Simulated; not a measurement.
# CaH2O2 (Portlandite): converging the G0W0 gap, part 2 of 2

Aim: see how the G0W0 gap of CaH2O2 (Portlandite) on PBEsol moves with empty bands and screening cutoff, and what each rung costs.

G0W0 on PBEsol, plane waves, PAW. Known limits of the many-body steps: not at the basis limit; coarse k mesh.

So far. Step 4 (351 empty bands, screening to 200 eV): Against the run with 6×6×4 mesh, 163 empty bands, screening to 120 eV, the gap moves by +0.17 eV. Step 5 (Changing the k mesh: 6×6×2 mesh, 163 empty bands …): Against the run with 6×6×4 mesh, 163 empty bands, screening to 120 eV, the gap moves by −0.012 eV.

## (6) Changing the frequency model: 6×6×4 mesh, 163 empty bands, screening to 120 eV, plasmon pole

A plasmon pole stands in for the full frequency dependence of the screening; this run shows what that costs in accuracy.

input.yaml reads:

```yaml
crystal:
  lattice:
    - [3.589, 0.0, 0.0]
    - [-1.7945, 3.1081651742, 0.0]
    - [0.0, 0.0, 4.911]
  atoms:
    - { symbol: Ca, position: [0.0, 0.0, 0.0] }
    - { symbol: H, position: [0.3333333333, 0.6666666667, 0.5697504016] }
    - { symbol: H, position: [0.6666666667, 0.3333333333, 0.4302495984] }
    - { symbol: O, position: [0.3333333333, 0.6666666667, 0.7682643583] }
    - { symbol: O, position: [0.6666666667, 0.3333333333, 0.2317356417] }
kpoints:
  mp_grid: { grid: [6, 6, 4] }
hamiltonian:
  xc: pbesol
scf:
  occupations: { method: fixed }
gw:
  n_empty_bands: 163
  ecut_chi: 120
  qp_bands: [v2, c2]
  qp_kpoints: band_edges
  screening: { model: godby_needs }
```

Launch:

```
dft run input.yaml --threads 3 --pin off --max-ram 92160MiB --backend cuda --events-out ev --progress --plain --runs-dir out --devices 1 --max-vram 13GiB
```

Numbers of over 12 decimals in the logs are rounded to 6 here.

What it wrote:

```text
GPUs: using 1 of 1 available (devices: 1).
[...]
GPU FFT provider: cuFFT
GPU libraries: cuBLAS 13.8.2, cuFFT 12.4.0, cuSOLVER 12.3.4
Crystal: 5 atoms, lattice volume = 54.783 Å³
Basis set: ecut = 420 eV, 1055 PW (Γ)
Bands: 17, of which v1, the nominal top of the filled ones, is band 12 counted from 1 (11 counted from 0)
Symmetry: 12 space group operations
[...]
k-points: 24 of 144
[...]
1    14     10.1415    -6.5831    -4.4570   -13.2978  0.8522    12.4272    12.3991  root
[...]
22    11      1.6215   -24.2683     4.3471   -18.2646  0.7963    -0.0547    -0.0350  root
    22    12      2.3638   -25.5060     4.4551   -19.4765  0.7948     0.7718     0.7894  root
    22    13     10.0368    -6.5703    -4.1969   -12.8303  0.8516    12.1244    12.0999  root
    22    14     10.1842    -7.9052    -4.1682   -14.1874  0.8452    12.3216    12.2982  root
[key lines of the parts left out:]
SCF converged after 7 iterations
Free energy (F): -2951.254972 eV
Fermi energy:    2.783506 eV
```

It took 33 s on 1 × NVIDIA H100 80GB HBM3 (shared by 6 runs) with 3 threads of AMD EPYC 7R13 (Zen 3), shared host; peak memory 1.4 GiB; 56 s of CPU time.

Numbers from this step:

```yaml
bands_summed: 175
plasmon_pole_fit_frequency: 24.58 eV
rpa_eps_infinity_on_this_mesh_eigenvalues: 2.467, 2.665, 2.665
plane_waves_in_the_screening_matrix: 183
g0w0_gap_on_the_mesh: 6.528 eV
k_of_the_valence_top: 0, 0, 0
k_of_the_conduction_bottom: 0, 0, 0
starting_gap_on_the_mesh: 4.027 eV
least_direct_g0w0_gap_on_the_computed_points: 6.528 eV
```

Against the run with 6×6×4 mesh, 163 empty bands, screening to 120 eV, the gap moves by +0.003 eV.

## (7) Changing the files: 6×6×4 mesh, 163 empty bands, screening to 120 eV, hard PAW files

Other atomic data (hard PAW) test the pseudisation: the cutoff goes from 420 to 930 eV, with the same valence electrons.

input.yaml, as its differences from that of step 6:

```diff
@@ -15,2 +15,3 @@
   xc: pbesol
+  pseudopotentials: { kind: paw, source: dft }
 scf:
@@ -22,2 +23,2 @@
   qp_kpoints: band_edges
-  screening: { model: godby_needs }
+  screening: { model: contour_deformation }
```

What it wrote:

```text
GPUs: using 1 of 1 available (devices: 1).
[...]
GPU FFT provider: cuFFT
GPU libraries: cuBLAS 13.8.2, cuFFT 12.4.0, cuSOLVER 12.3.4
Crystal: 5 atoms, lattice volume = 54.783 Å³
Basis set: ecut = 930 eV, 3523 PW (Γ)
Bands: 17, of which v1, the nominal top of the filled ones, is band 12 counted from 1 (11 counted from 0)
Symmetry: 12 space group operations
[...]
k-points: 24 of 144
[...]
1    14     10.1446    -6.5793    -4.6553   -13.2917  0.8303    12.2566    12.2018  root
[...]
22    11      1.6248   -24.2688     4.3854   -18.2636  0.7671    -0.0398     0.0050  root
    22    12      2.3679   -25.5063     4.4601   -19.4748  0.7697     0.7586     0.7965  root
    22    13     10.0398    -6.5655    -4.3762   -12.8222  0.8293    11.9662    11.9203  root
    22    14     10.1869    -7.9003    -4.3359   -14.1813  0.8243    12.1795    12.1319  root
[key lines of the parts left out:]
SCF converged after 8 iterations
Free energy (F): -2951.271789 eV
Fermi energy:    2.786490 eV
```

The job ended after 51 s (1 × NVIDIA H100 80GB HBM3 (shared by 6 runs) with 3 threads; peak memory 1.4 GiB).

Numbers from this step:

```
bands summed                                 : 175
RPA ε∞ on this mesh (eigenvalues)            : 2.466, 2.665, 2.665
plane waves in the screening matrix          : 183
G0W0 gap on the mesh                         : 6.535 eV
k of the valence top                         : 0, 0, 0
k of the conduction bottom                   : 0, 0, 0
starting gap on the mesh                     : 4.030 eV
least direct G0W0 gap on the computed points : 6.535 eV
```

Against the run with 6×6×4 mesh, 163 empty bands, screening to 120 eV, the gap moves by +0.009 eV.

## (8) Convergence and cost

Times are wall times on 1 × NVIDIA H100 80GB HBM3 (shared by 6 runs) with 3 threads of AMD EPYC 7R13 (Zen 3), shared host, good to a factor of about two.

```tsv
mesh	files	frequency	bands summed	cutoff (eV)	start (eV)	G0W0 (eV)	time	host memory (GiB)
6×6×4	default PAW	contour deformation	69	60	4.027	6.343	18 s	1.0
6×6×4	default PAW	contour deformation	175	120	4.027	6.525	37 s	1.2
6×6×4	default PAW	contour deformation	363	200	4.027	6.698	59 s	1.7
6×6×2	default PAW	contour deformation	175	120	4.028	6.513	16 s	1.1
6×6×4	default PAW	plasmon pole	175	120	4.027	6.528	33 s	1.4
6×6×4	hard PAW	contour deformation	175	120	4.030	6.535	51 s	1.4
```

How the two edges are built up, in eV (the quasiparticle level is the starting level plus Σx plus Σc less Vxc):

```tsv
run	edge	start	Σx	Σc	Vxc	Z	QP
69 bands	valence top	2.78	-26.14	4.69	-20.23	0.78	1.57
69 bands	conduction bottom	6.81	-6.17	-3.31	-10.58	0.85	7.91
175 bands	valence top	2.78	-26.14	4.44	-20.23	0.77	1.32
175 bands	conduction bottom	6.81	-6.17	-3.37	-10.58	0.85	7.84
363 bands	valence top	2.78	-26.14	4.21	-20.23	0.77	1.09
363 bands	conduction bottom	6.81	-6.17	-3.43	-10.58	0.85	7.79
```

## (9) Results

* 69 bands, 60 eV: 6.343 eV
* 175 bands, 120 eV: 6.525 eV
* 363 bands, 200 eV: 6.698 eV
* estimated limit in bands and cutoff: 6.86 eV
* mesh and start: 6×6×4, PBEsol

**Reading.** A line in one over the bands through the two highest rungs gives 6.86 eV, +0.16 eV from the top rung; the pair below gives 6.64 eV, so the estimate is still climbing. The rungs stand 0.52 eV (69 bands), 0.33 eV (175 bands) and 0.16 eV (363 bands) from it. From 69 to 363 bands the gap moves by +0.35 eV while the time grows 3.3-fold. Σc changes by −0.48 eV at the valence top and −0.12 eV at the conduction bottom, so the valence edge carries most of the change. On the 6×6×2 mesh in place of 6×6×4 the gap differs by −0.01 eV, of which +0.0001 eV is already in the start. The plasmon-pole model gives +0.003 eV against contour deformation, 0 % of the correction. Hard PAW files move the gap by +0.01 eV at equal bands and cutoff, +0.003 eV of it in the start.

[Paths, hosts, dates, memory and timing lines, banners, echoed tables and standing remarks are left out of the program output.]

[Logs are printed without paths, hosts, clocks, repeated set-up lines and the standing remarks that a program may print on its own settings, such as how far it seeks lower states.]

[Runs of the session that timed out or met a known fault of the program may be left out.]

[Cells called generated may have been cut or substituted from an entry of the Crystallography Open Database or the Materials Project.]

[Hosts, paths, dates, database ids (printed as entryN), source tags and the programs' standing remarks are cut or masked in the printed files.]
